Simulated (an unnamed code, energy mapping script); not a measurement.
# EuNiGe3: energy mapping under PBE+U (6 eV)

Aim: the exchange couplings of EuNiGe3 from the energies of a few collinear orders, and the ordering temperature that they give.

Calculated with the unnamed code; PBE with U = 6 eV on Eu f, ortho-atomic projectors; plane waves, U on orthogonalised atomic orbitals unless named otherwise, collinear spin, no spin–orbit coupling.

Experimental background.

For EuNiGe3, BaNiSn3-type tetragonal (polycrystalline sintered pellet), “Antiferromagnetism in EuNiGe3” (2012, arxiv:1211.3705) gives, by heat capacity: ordering temperature (Neel temperature) 13.6 K.

### 1. Set-up

The structure is tetragonal, space group I4mm (No. 107). Conventional cell: a = 4.332 Å, b = 4.332 Å, c = 9.813 Å, α = 90.00°, β = 90.00°, γ = 90.00°. Nearest to Eu lie 12 Ge at 3.17 to 3.30 Å and 5 Ni at 3.38 to 3.42 Å. Nearest to Ni lie 5 Ge at 2.33 to 2.37 Å and 5 Eu at 3.38 to 3.42 Å. Nearest to Ge lie 2 Ni at 2.37 Å and 6 Ge at 2.70 to 3.06 Å and 4 Eu at 3.24 to 3.30 Å. Nearest to Ge lie 1 Ni at 2.33 Å and 4 Ge at 2.70 Å and 4 Eu at 3.17 Å. Farther neighbours are not listed.

The cell comes from a database of computed structures, and need not be the one that the compound takes in experiment.

A Hubbard U penalises fractional filling of the shell. It raises the cost of virtual hops to the neighbours, so couplings that rest on such hops usually weaken.

### 2. Which atoms carry moments

One run in the crystal's own cell, under PBE with U = 5.4 eV on Eu f and U = 5.4 eV on Ni d, ortho-atomic projectors, shows which elements keep a moment. Transition or f elements with 0.3 μB or more enter the spin model; moments induced on other atoms do not.

File input.yaml:

```yaml
crystal:
  lattice:
    - [-2.16576158, 2.16576158, 4.90647987]
    - [2.16576158, -2.16576158, 4.90647987]
    - [2.16576158, 2.16576158, -4.90647987]
  atoms:
    - { symbol: Eu, position: [0.00163299, 0.00163299, 0.0], spin: 7.0 }
    - { symbol: Ni, position: [0.34593768, 0.34593768, 0.0], spin: 1.0 }
    - { symbol: Ge, position: [0.24737291, 0.74737291, 0.5] }
    - { symbol: Ge, position: [0.74737291, 0.24737291, 0.5] }
    - { symbol: Ge, position: [0.58318451, 0.58318451, 0.0] }
magnetization:
  spin_polarized: true
kpoints:
  mp_grid: { grid: [10, 10, 10] }
hamiltonian:
  xc: pbe
  hubbard:
    sites:
      - { species: Eu, l: f, u_eff: 5.4 }
      - { species: Ni, l: d, u_eff: 5.4 }
    projectors: ortho-atomic
scf:
  occupations: { method: fermi_dirac, width: 0.1 }
output:
  eigenvalues: true
```

Command:

```bash
$ dft run input.yaml --threads 4 --pin off --max-ram 8192MiB --backend cpu --events-out ev --progress --plain --runs-dir out
```

Numbers of over 12 decimals in the logs are rounded to 6 here.

The program printed:

```text
Engine: dft, aarch64-unknown-linux-gnu
Pseudopotentials: kind: paw
Pseudopotential: Eu, paw, valence charge 17, recommended cutoff 420 eV (normal), Eu.paw
Pseudopotential: Ni, paw, valence charge 18, recommended cutoff 420 eV (normal), Ni.paw
Pseudopotential: Ge, paw, valence charge 14, recommended cutoff 420 eV (normal), Ge.paw
Functional definition: PBE
  parameter kappa = 0.804
  parameter beta = 0.066725
  exchange = pbe_x(kappa = kappa, mu = beta*pi^2/3)
  correlation = pbe_c(beta = beta)
Crystal: 5 atoms, lattice volume = 92.056 Å³
Basis set: ecut = 420 eV, 1761 PW (Γ)
Bands: 51, of which v1, the nominal top of the filled ones, is band 39 counted from 1 (38 counted from 0)
Symmetry: 8 space group operations
Space group: I4mm (ITA 107), of the structure as read, at distance tolerance 4.5e-5 Å
Magnetic group: BNS 107.227 (UNI 887), of the structure as read, at distance tolerance 4.5e-5 Å
k-points: 102 of 1000 (time reversal used)
Non-local potential: Eu, projectors of the file, l = 0: 3, l = 1: 2, l = 2: 2, l = 3: 3
Non-local potential: Ni, projectors of the file, l = 0: 3, l = 1: 2, l = 2: 3, l = 3: 1
Non-local potential: Ge, projectors of the file, l = 0: 2, l = 1: 2, l = 2: 3, l = 3: 1
PAW form: soft (Blöchl's): semilocal exchange-correlation on the pseudo side does not see the compensation charge
PAW one-centre angular grid: Eu, 590 points (default); XC on 64 Gauss nodes
PAW one-centre angular grid: Ni, 590 points (default); XC on 64 Gauss nodes
PAW one-centre angular grid: Ge, 590 points (default); XC on 64 Gauss nodes
Initial density: superposition of atomic densities (chi_scale 0.1, normalization cell)
Starting moments: Σ|m| = 8 μB on 2 of 5 sites
Initial wavefunctions: pseudopotential atomic-orbital guess
Functional: x = pbe(κ = 0.804, μ = 0.219515), c = pbe(β = 0.066725)
SCF iter   1: F=—  HF=-27490.616233 eV  |F-HF|=—  |Δ(HF+E_count)|=         —  Δρ=2.13e-1 (↑2.13e-1 ↓1.91e-1)  dr2=1.69e1  dr2_m=3.06e1  M=7.305 μB ∫|m|=7.514 μB  β_m=0.30  ethr=3.10e-3  ⟨swp⟩=6.8  Hψ=35738  notcnv=0  defer=2
preconditioner: auto → Kerker (q_TF=auto, 2.648 Å⁻¹)  [metal: Δε(μ)=0.008 eV  Ē_g=18.340 eV  σ=0.100 eV  W_gap=0.02  n_scr=32 (ndim 8)  ℏωp=31.7 eV  f_vac=0.000  D(μ)=1.39/eV (n_scr^D=10)]
spin=Collinear: Kerker preconditioning applied to the charge; magnetization (m = ρ↑ − ρ↓) channel mixes plain (no charge-response kernel on spin).
SCF iter   2: F=—  HF=-27490.338957 eV  |F-HF|=—  |Δ(HF+E_count)|=   2.77e-1  Δρ=1.46e-1 (↑1.46e-1 ↓1.17e-1)  dr2=2.12e0  dr2_m=1.43e1  M=7.280 μB ∫|m|=7.537 μB  β_m=0.30  ethr=3.10e-3  ⟨swp⟩=3.2  Hψ=23280  notcnv=0  defer=850
[...]
SCF iter  15: F=—  HF=-27491.039022 eV  |F-HF|=—  |Δ(HF+E_count)|=   2.41e-4  Δρ=1.31e-4 (↑1.31e-4 ↓8.82e-5)  dr2=1.17e-5  dr2_m=6.76e-6  M=6.949 μB ∫|m|=7.149 μB  β_m=0.80  ethr=7.47e-7  ⟨swp⟩=2.0  Hψ=15644  notcnv=0  defer=814
SCF iter  16: F=—  HF=-27491.039019 eV  |F-HF|=—  |Δ(HF+E_count)|=   3.30e-6  Δρ=1.33e-4 (↑1.07e-4 ↓1.33e-4)  dr2=3.74e-5  dr2_m=2.59e-7  M=6.949 μB ∫|m|=7.149 μB  β_m=0.90  ethr=1.51e-8  ⟨swp⟩=2.1  Hψ=17093  notcnv=0  defer=814
SCF iter  17: F=—  HF=-27491.039016 eV  |F-HF|=—  |Δ(HF+E_count)|=   2.86e-6  Δρ=1.27e-5 (↑8.78e-6 ↓1.27e-5)  dr2=2.59e-7  dr2_m=1.80e-8  M=6.948 μB ∫|m|=7.149 μB  β_m=0.72  ethr=1.51e-8  ⟨swp⟩=2.6  Hψ=16793  notcnv=0  defer=814
SCF iter  18: F=—  HF=-27491.039016 eV  |F-HF|=—  |Δ(HF+E_count)|=   2.02e-7  Δρ=9.43e-6 (↑9.43e-6 ↓7.16e-6)  dr2=1.53e-7  dr2_m=8.99e-9  M=6.948 μB ∫|m|=7.149 μB  β_m=0.86  ethr=1.30e-10  ⟨swp⟩=11.7  Hψ=44255  notcnv=0
SCF iter  19: F=-27491.039016 eV  HF=-27491.039016 eV  |F-HF|=3.08e-9  |Δ(HF+E_count)|=   1.19e-8  Δρ=1.92e-6 (↑1.92e-6 ↓1.02e-6)  dr2=3.49e-9  dr2_m=1.11e-9  M=6.948 μB ∫|m|=7.149 μB  ethr=1.30e-10  ⟨swp⟩=3.0  Hψ=22755  notcnv=0
SCF 1 converged in 19 iterations: F = -27491.039016 eV  dr2 = 3.49e-9
[...]
SCF converged after 19 iterations
Magnetization: 6.9484 μB (41.9742 up, 35.0258 down)
Absolute magnetization: 7.1497 μB (∫|ρ↑−ρ↓|, with the PAW one-centre terms)
Spin contamination: 0.1161 ħ² per cell (⟨S²⟩ above its minimum at these occupations)
Per-site moments (μB) at R_I (Å): [(6.874024, 1.305839), (-0.019446, 0.960339), (-0.014076, 0.978419), (-0.014076, 0.978419), (-0.011739, 0.960339)]
Free energy (F): -27491.039016 eV
Harris-Foulkes:  -27491.039016 eV  (|F-HF|=3.08e-9)
Internal energy: -27490.983438 eV  (E = F + TS)
E sigma→0 (E₀):  -27491.011227 eV
Entropy (-TS):   -0.055578 eV (-11.116 meV/atom)
Fermi energy:    13.137678 eV
--- Per-component energies (eV) ---
  E_band       = -597.168064
  E_kinetic    = 976.910396
  E_local      = -12618.131912  (includes V_loc(G=0)·N_el)
  E_nonlocal   = 2374.033500
  E_hartree    = 5457.956505
  E_xc         = -491.776949
  E_vxc        = -510.170945  (∫ρ·V_xc dr)
  E_hubbard    = 2.440311  (on-site DFT+U / exact-exchange correction)
  E_vhub       = -38.419545  (the Hubbard potential's part of the band-sum identity)
  E_paw        = -14084.145052  (= ΣΔE_a)
  E_vpaw       = -1697.305869  (= ΣTr[D̂ρ^β])
  E_aug_tail   = 0.001454  (compensation charges beyond the density's cutoff)
  E_ewald      = -9108.271691
  E_smearing   = -0.055578  (= −TS)
  E_closure    = 0.000000  (closes the sum)
  Σ components = -27491.039016   (vs F -27491.039016, Δ=0.00e0)
--- Band table (eV; the first three rows and the last of 204) ---
  k-point 0 ↑: bands = [... 35 lower, 11.4671, 11.6058, 11.6058, 11.6375, 11.7206, 11.7295, 13.3291, 13.8160, ... 8 higher]
  k-point 1 ↑: bands = [... 35 lower, 11.4717, 11.5999, 11.6064, 11.6665, 11.7704, 11.8162, 12.7217, 12.8365, ... 8 higher]
  k-point 2 ↑: bands = [... 35 lower, 11.5703, 11.5842, 11.6095, 11.6818, 11.7422, 11.8142, 11.9079, 13.2902, ... 8 higher]
  k-point 101 ↓: bands = [... 35 lower, 15.0052, 15.0052, 15.4292, 15.9555, 16.4204, 16.4204, 16.6565, 17.4326, ... 8 higher]
Occupation matrices written to <dir>
```

Run time: 66 s. Hardware: 4 threads of Arm Neoverse V1, shared host; peak memory 1.1 GiB; 4.1 min of CPU time.

In the SCF lines HF is the Harris–Foulkes energy and dr2 the Hartree energy of the density residual, in eV; the loop may stop once dr2 is under the threshold and the program's other checks hold. Hψ counts applications of the Hamiltonian.

Spin moment in the sphere by atom:

```
atom  spin moment in the sphere (μB)
 Eu1                            6.87
 Ni2                           -0.02
 Ge3                           -0.01
 Ge4                           -0.01
 Ge5                           -0.01
```

The run ends ferromagnetic; Eu carries the moments.

### 3. One set of occupation matrices for all orders

A corrected shell can settle in several orbital fillings. One parallel run, with an occupation width a fifth wider than the orders use, therefore is to supply the occupation matrices. All orders start from them.

File input.yaml:

```yaml
crystal:
  lattice:
    - [-2.16576158, 2.16576158, 4.90647987]
    - [2.16576158, -2.16576158, 4.90647987]
    - [2.16576158, 2.16576158, -4.90647987]
  atoms:
    - { symbol: Eu, position: [0.00163299, 0.00163299, 0.0], spin: 7.0 }
    - { symbol: Ni, position: [0.34593768, 0.34593768, 0.0] }
    - { symbol: Ge, position: [0.24737291, 0.74737291, 0.5] }
    - { symbol: Ge, position: [0.74737291, 0.24737291, 0.5] }
    - { symbol: Ge, position: [0.58318451, 0.58318451, 0.0] }
magnetization:
  spin_polarized: true
kpoints:
  mp_grid: { grid: [10, 10, 10] }
hamiltonian:
  xc: pbe
  hubbard:
    sites: [{ species: Eu, l: f, u_eff: 6.0 }]
    projectors: ortho-atomic
scf:
  occupations: { method: fermi_dirac, width: 0.12 }
output:
  eigenvalues: true
```

The program printed:

```text
[...]
Crystal: 5 atoms, lattice volume = 92.056 Å³
Basis set: ecut = 420 eV, 1761 PW (Γ)
Bands: 52, of which v1, the nominal top of the filled ones, is band 39 counted from 1 (38 counted from 0)
Symmetry: 8 space group operations
[...]
k-points: 102 of 1000 (time reversal used)
[...]
Starting moments: Σ|m| = 2 μB on 1 of 5 sites
[...]
SCF iter   1: F=—  HF=-27492.431419 eV  |F-HF|=—  |Δ(HF+E_count)|=         —  Δρ=1.32e-1 (↑1.32e-1 ↓3.99e-2)  dr2=1.08e1  dr2_m=5.63e0  M=6.654 μB ∫|m|=7.300 μB  β_m=0.30  ethr=3.10e-3  ⟨swp⟩=6.3  Hψ=36471  notcnv=0  defer=49
[...]
SCF iter   1: F=—  HF=-27493.380345 eV  |F-HF|=—  |Δ(HF+E_count)|=         —  Δρ=6.70e-4 (↑6.70e-4 ↓5.07e-4)  dr2=8.95e-4  dr2_m=6.97e-5  M=6.955 μB ∫|m|=7.164 μB  ethr=8.82e-7  ⟨swp⟩=1.6  Hψ=72097  notcnv=0
iteration 1: the SCF starts in the orbital order of the open f shells that the search before it chose, by its bands or by converging an SCF in each of two, with that order's moments; no other order was found more than 0.2 meV higher (one found slightly lower counts as degenerate)
[...]
SCF iter   2: F=—  HF=-27493.386168 eV  |F-HF|=—  |Δ(HF+E_count)|=         —  Δρ=5.03e-3 (↑5.03e-3 ↓4.67e-3)  dr2=7.35e-2  dr2_m=1.66e-4  M=6.958 μB ∫|m|=7.173 μB  β_m=0.30  ethr=8.82e-7  ⟨swp⟩=3.1  Hψ=22712  notcnv=0
[...]
SCF iter  10: F=-27493.380281 eV  HF=-27493.380281 eV  |F-HF|=3.01e-8  |Δ(HF+E_count)|=   1.45e-8  Δρ=4.24e-6 (↑4.24e-6 ↓3.88e-6)  dr2=4.85e-8  dr2_m=8.94e-11  M=6.955 μB ∫|m|=7.166 μB  ethr=9.08e-11  ⟨swp⟩=6.3  Hψ=41665  notcnv=0
SCF 1 converged in 10 iterations: F = -27493.380281 eV  dr2 = 4.85e-8
[...]
SCF converged after 21 iterations (11 of them in the search for the orbital order of the open f shells)
Magnetization: 6.9551 μB (41.9776 up, 35.0224 down)
Absolute magnetization: 7.1659 μB (∫|ρ↑−ρ↓|, with the PAW one-centre terms)
[...]
Per-site moments (μB) at R_I (Å): [(6.885044, 1.305839), (-0.029941, 0.960339), (-0.013102, 0.978419), (-0.013102, 0.978419), (-0.010946, 0.960339)]
Free energy (F): -27493.380281 eV
[...]
Internal energy: -27493.298633 eV  (E = F + TS)
E sigma→0 (E₀):  -27493.339457 eV
Entropy (-TS):   -0.081648 eV (-16.330 meV/atom)
Fermi energy:    13.243161 eV
[...]
--- Band table (eV; the first three rows and the last of 204) ---
  k-point 0 ↑: bands = [... 35 lower, 11.4758, 11.5632, 11.6313, 11.6668, 11.7628, 11.7628, 13.4829, 13.7856, ... 9 higher]
  k-point 1 ↑: bands = [... 35 lower, 11.4759, 11.5158, 11.6212, 11.6321, 11.8854, 11.9612, 12.8186, 12.8705, ... 9 higher]
  k-point 2 ↑: bands = [... 35 lower, 11.4696, 11.5219, 11.6184, 11.6312, 11.7914, 11.8566, 12.0599, 13.3983, ... 9 higher]
  k-point 101 ↓: bands = [... 35 lower, 15.0408, 15.0408, 15.4793, 16.0171, 16.4507, 16.4507, 16.6222, 17.5269, ... 9 higher]
Occupation matrices written to <dir>
```

Elapsed: 1.7 min, on 4 threads; peak memory 1.2 GiB; 6.4 min of CPU time.

Numbers from this step:

```yaml
final_state: ferromagnetic
electrons_in_the_corrected_shells: 6.935 e
largest_moment: 6.885 μB
```

### 4. Order 1: parallel, cell A of 10 atoms

The parallel order is the zero of energy for this cell and mesh.

File input.yaml:

```yaml
crystal:
  lattice:
    - [4.33152316, 0.0, 0.0]
    - [2.16576158, -2.16576158, -4.90647987]
    - [2.16576158, 6.49728474, -4.90647987]
  atoms:
    - { symbol: Eu, position: [0.00163299, 0.997550515, 0.999183505], spin: 7.0 }
    - { symbol: Eu, position: [0.00163299, 0.497550515, 0.499183505], spin: 7.0 }
    - { symbol: Ni, position: [0.34593768, 0.48109348, 0.82703116] }
    - { symbol: Ni, position: [0.34593768, 0.98109348, 0.32703116] }
    - { symbol: Ge, position: [0.74737291, 0.628940635, 0.876313545] }
    - { symbol: Ge, position: [0.74737291, 0.128940635, 0.376313545] }
    - { symbol: Ge, position: [0.24737291, 0.378940635, 0.126313545] }
    - { symbol: Ge, position: [0.24737291, 0.878940635, 0.626313545] }
    - { symbol: Ge, position: [0.58318451, 0.125223235, 0.708407745] }
    - { symbol: Ge, position: [0.58318451, 0.625223235, 0.208407745] }
magnetization:
  spin_polarized: true
kpoints:
  mp_grid: { grid: [8, 8, 8] }
hamiltonian:
  xc: pbe
  hubbard:
    sites:
      - { species: Eu, l: f, u_eff: 6.0 }
      - { site: 0, l: f, u_eff: 6.0, starting_ns: [{ spin: up, occupation_matrix: eu1_major }, { spin: down, occupation_matrix: eu1_minor }] }
      - { site: 1, l: f, u_eff: 6.0, starting_ns: [{ spin: up, occupation_matrix: eu1_major }, { spin: down, occupation_matrix: eu1_minor }] }
    projectors: ortho-atomic
    occupation_matrices:
      eu1_major:
        matrix:
          - [0.991, 0.0, 0.0, 0.0, 0.0, 0.0, 0.0]
          - [0.0, 0.989, 0.0, 0.0, 0.0, -0.004, 0.0]
          - [0.0, 0.0, 0.989, 0.0, 0.0, 0.0, 0.004]
          - [0.0, 0.0, 0.0, 0.99, 0.0, 0.0, 0.0]
          - [0.0, 0.0, 0.0, 0.0, 0.986, 0.0, 0.0]
          - [0.0, -0.004, 0.0, 0.0, 0.0, 0.989, 0.0]
          - [0.0, 0.0, 0.004, 0.0, 0.0, 0.0, 0.989]
      eu1_minor:
        matrix:
          - [0.002, 0.0, 0.0, 0.0, 0.0, 0.0, 0.0]
          - [0.0, 0.002, 0.0, 0.0, 0.0, 0.0, 0.0]
          - [0.0, 0.0, 0.002, 0.0, 0.0, 0.0, 0.0]
          - [0.0, 0.0, 0.0, 0.003, 0.0, 0.0, 0.0]
          - [0.0, 0.0, 0.0, 0.0, 0.002, 0.0, 0.0]
          - [0.0, 0.0, 0.0, 0.0, 0.0, 0.002, 0.0]
          - [0.0, 0.0, 0.0, 0.0, 0.0, 0.0, 0.002]
scf:
  occupations: { method: fermi_dirac, width: 0.1 }
output:
  eigenvalues: true
  write_density: true
  write_potential: true
  elf: true
  volumetric_format: npy
```

The program printed:

```text
[...]
Crystal: 10 atoms, lattice volume = 184.112 Å³
Basis set: ecut = 420 eV, 3569 PW (Γ)
Bands: 101, of which v1, the nominal top of the filled ones, is band 77 counted from 1 (76 counted from 0)
Symmetry: 4 space group operations
[...]
k-points: 150 of 512 (time reversal used)
[...]
Starting moments: Σ|m| = 14 μB on 2 of 10 sites
[...]
SCF iter   1: F=—  HF=-54985.599533 eV  |F-HF|=—  |Δ(HF+E_count)|=         —  Δρ=2.18e-1 (↑2.18e-1 ↓1.70e-1)  dr2=2.52e1  dr2_m=5.88e1  M=14.411 μB ∫|m|=14.806 μB  β_m=1.00  ethr=3.10e-3  ⟨swp⟩=5.8  Hψ=102040  notcnv=0  defer=55
[...]
SCF iter  12: F=—  HF=-54986.724350 eV  |F-HF|=—  |Δ(HF+E_count)|=   1.46e-2  Δρ=1.37e-4 (↑1.23e-4 ↓1.37e-4)  dr2=5.37e-5  dr2_m=1.05e-5  M=13.916 μB ∫|m|=14.331 μB  β_m=0.30  ethr=4.42e-7  ⟨swp⟩=2.0  Hψ=50653  notcnv=0  defer=2817
[...]
spin-set hold released at iteration 12 (settled: charge residual and site-moment steps within their bounds): the magnetisation degrees of freedom join the quasi-Newton model from the next iteration; the mixer history was flushed
SCF iter  13: F=—  HF=-54986.731304 eV  |F-HF|=—  |Δ(HF+E_count)|=   6.95e-3  Δρ=1.32e-4 (↑6.34e-5 ↓1.32e-4)  dr2=2.13e-5  dr2_m=1.18e-5  M=13.917 μB ∫|m|=14.331 μB  β_m=0.65  ethr=3.49e-8  ⟨swp⟩=2.4  Hψ=50406  notcnv=0  defer=2817
[...]
SCF iter  19: F=-54986.738265 eV  HF=-54986.738265 eV  |F-HF|=8.54e-9  |Δ(HF+E_count)|=   1.07e-8  Δρ=1.35e-6 (↑1.35e-6 ↓1.11e-6)  dr2=1.36e-8  dr2_m=1.10e-9  M=13.916 μB ∫|m|=14.330 μB  ethr=6.49e-11  ⟨swp⟩=11.5  Hψ=114849  notcnv=0
SCF 1 converged in 19 iterations: F = -54986.738265 eV  dr2 = 1.36e-8
[...]
SCF converged after 19 iterations
Magnetization: 13.9159 μB (83.9580 up, 70.0420 down)
Absolute magnetization: 14.3297 μB (∫|ρ↑−ρ↓|, with the PAW one-centre terms)
[...]
Per-site moments (μB) at R_I (Å): [(6.885441, 1.305839), (6.885441, 1.305839), (-0.029441, 0.960339), (-0.029441, 0.960339), (-0.012640, 0.978419), (-0.012640, 0.978419), (-0.012512, 0.978419), (-0.012512, 0.978419), (-0.010831, 0.960339), (-0.010831, 0.960339)]
Free energy (F): -54986.738265 eV
[...]
Internal energy: -54986.631127 eV  (E = F + TS)
E sigma→0 (E₀):  -54986.684696 eV
Entropy (-TS):   -0.107138 eV (-10.714 meV/atom)
Fermi energy:    13.249352 eV
[...]
--- Specified on-site occupations, and those of the state reported ---
  electrons in the specified blocks: 13.8760 specified, 13.8708 found
  site 1 (l=f) ↓: largest change of an orbital's occupation 0.0009; electrons 0.0150 specified, 0.0130 found; spectral distance 0.0013
[...]
site 0 (l=f) ↑: largest change of an orbital's occupation 0.0006; electrons 6.9230 specified, 6.9224 found; spectral distance 0.0010
[...]
--- Band table (eV; the first three rows and the last of 300) ---
  k-point 0 ↑: bands = [... 73 lower, 11.5459, 11.5532, 11.5656, 11.6333, 11.6600, 11.6685, 11.7660, 11.7664, ... 20 higher]
  k-point 1 ↑: bands = [... 73 lower, 11.5476, 11.5508, 11.5578, 11.6202, 11.6494, 11.6938, 11.8020, 11.8282, ... 20 higher]
  k-point 2 ↑: bands = [... 73 lower, 11.5355, 11.5473, 11.5699, 11.5712, 11.6741, 11.7840, 11.8779, 11.9202, ... 20 higher]
  k-point 149 ↓: bands = [... 73 lower, 15.2145, 16.1814, 16.1814, 16.9586, 16.9586, 17.3633, 17.3633, 18.5020, ... 20 higher]
Occupation matrices written to <dir>
```

It took 7 min on 4 threads; peak memory 4.2 GiB; 27 min of CPU time.

Spin moment in the sphere by atom:

| atom | spin moment in the sphere (μB) |
| --- | --- |
| Eu1 | 6.89 |
| Eu2 | 6.89 |
| Ni3 | -0.03 |
| Ni4 | -0.03 |
| Ge5 | -0.01 |
| Ge6 | -0.01 |
| Ge7 | -0.01 |
| Ge8 | -0.01 |
| Ge9 | -0.01 |
| Ge10 | -0.01 |

The run ends ferromagnetic.

Spin density in the ac plane at fractional y = 0.481, with atoms of Eu and Ni within 0.2 Å of it.

Ten even steps from '0' (0 e/Å³) to '9' (14 e/Å³), each cell a mean:
```
00000000000000
00000000000000
00000000000000
00000000000000
00000000000000
00000000000000
00000000000000
00000000000000
00000000000000
00000000000000
41000000000013
95100000000016
64100000000003
11000000000000
00000000000000
00000000000000
00000000000000
00000000000000
00000000000000
00000000000000
00000000000000
00000000000000
00000000000000
00000000000000
```
Columns run along a (4.3 Å), rows up along c (8.4 Å). Atoms in or near the plane, at fractional coordinates: Eu at (0.00, 0.50), Ni at (0.35, 0.83).

ELF in the ac plane at fractional y = 0.481, with atoms of Eu and Ni within 0.2 Å of it. It is the smooth field of the valence electrons, not physical close to the nuclei.

Ten even steps from '_' (0.05) to '@' (0.77), each cell a mean:
```
============================
++--::::::::::--++++======++
**--::--====::::==**++====++
**--::==####==::--****++++**
**--..--**##++::::==********
++==::::------::..--++++++++
::::::::::......::--::::....
____..::::::::::::::________
==::__..::------::____::==++
@@%%==..__..::....__::**@@@@
##@@@@==____________--%%@@##
__++@@##::__________--%%@@==
--**@@%%::____..____..**@@##
@@@@@@**::__..::::..__::##@@
####**--__..--++++==::__..==
......____::++******++::____
........::==++++++++++++--::
++++++++++++++========++++++
**++++********========++****
++======++****++======++****
==--::::--==++++++====++++++
====::::--==================
==============--------------
==++++++++++==------==------
```
Columns run along a (4.3 Å), rows up along c (8.4 Å). Atoms in or near the plane, at fractional coordinates: Eu at (0.00, 0.50), Ni at (0.35, 0.83).

(Part 1 of 3 ends here.)

[Logs and program files are shortened in this print: banners, set-up blocks, solver, clock and traceback lines can be left out without a mark of their own.]

[Logs are printed without paths, hosts, clocks, repeated set-up lines and the standing remarks that a program may print on its own settings, such as how far it seeks lower states.]

[Hosts, paths, dates, database ids (printed as entryN), source tags and the programs' standing remarks are cut or masked in the printed files.]

[Where a cell is said to come from a database of computed structures, the database is the Materials Project.]
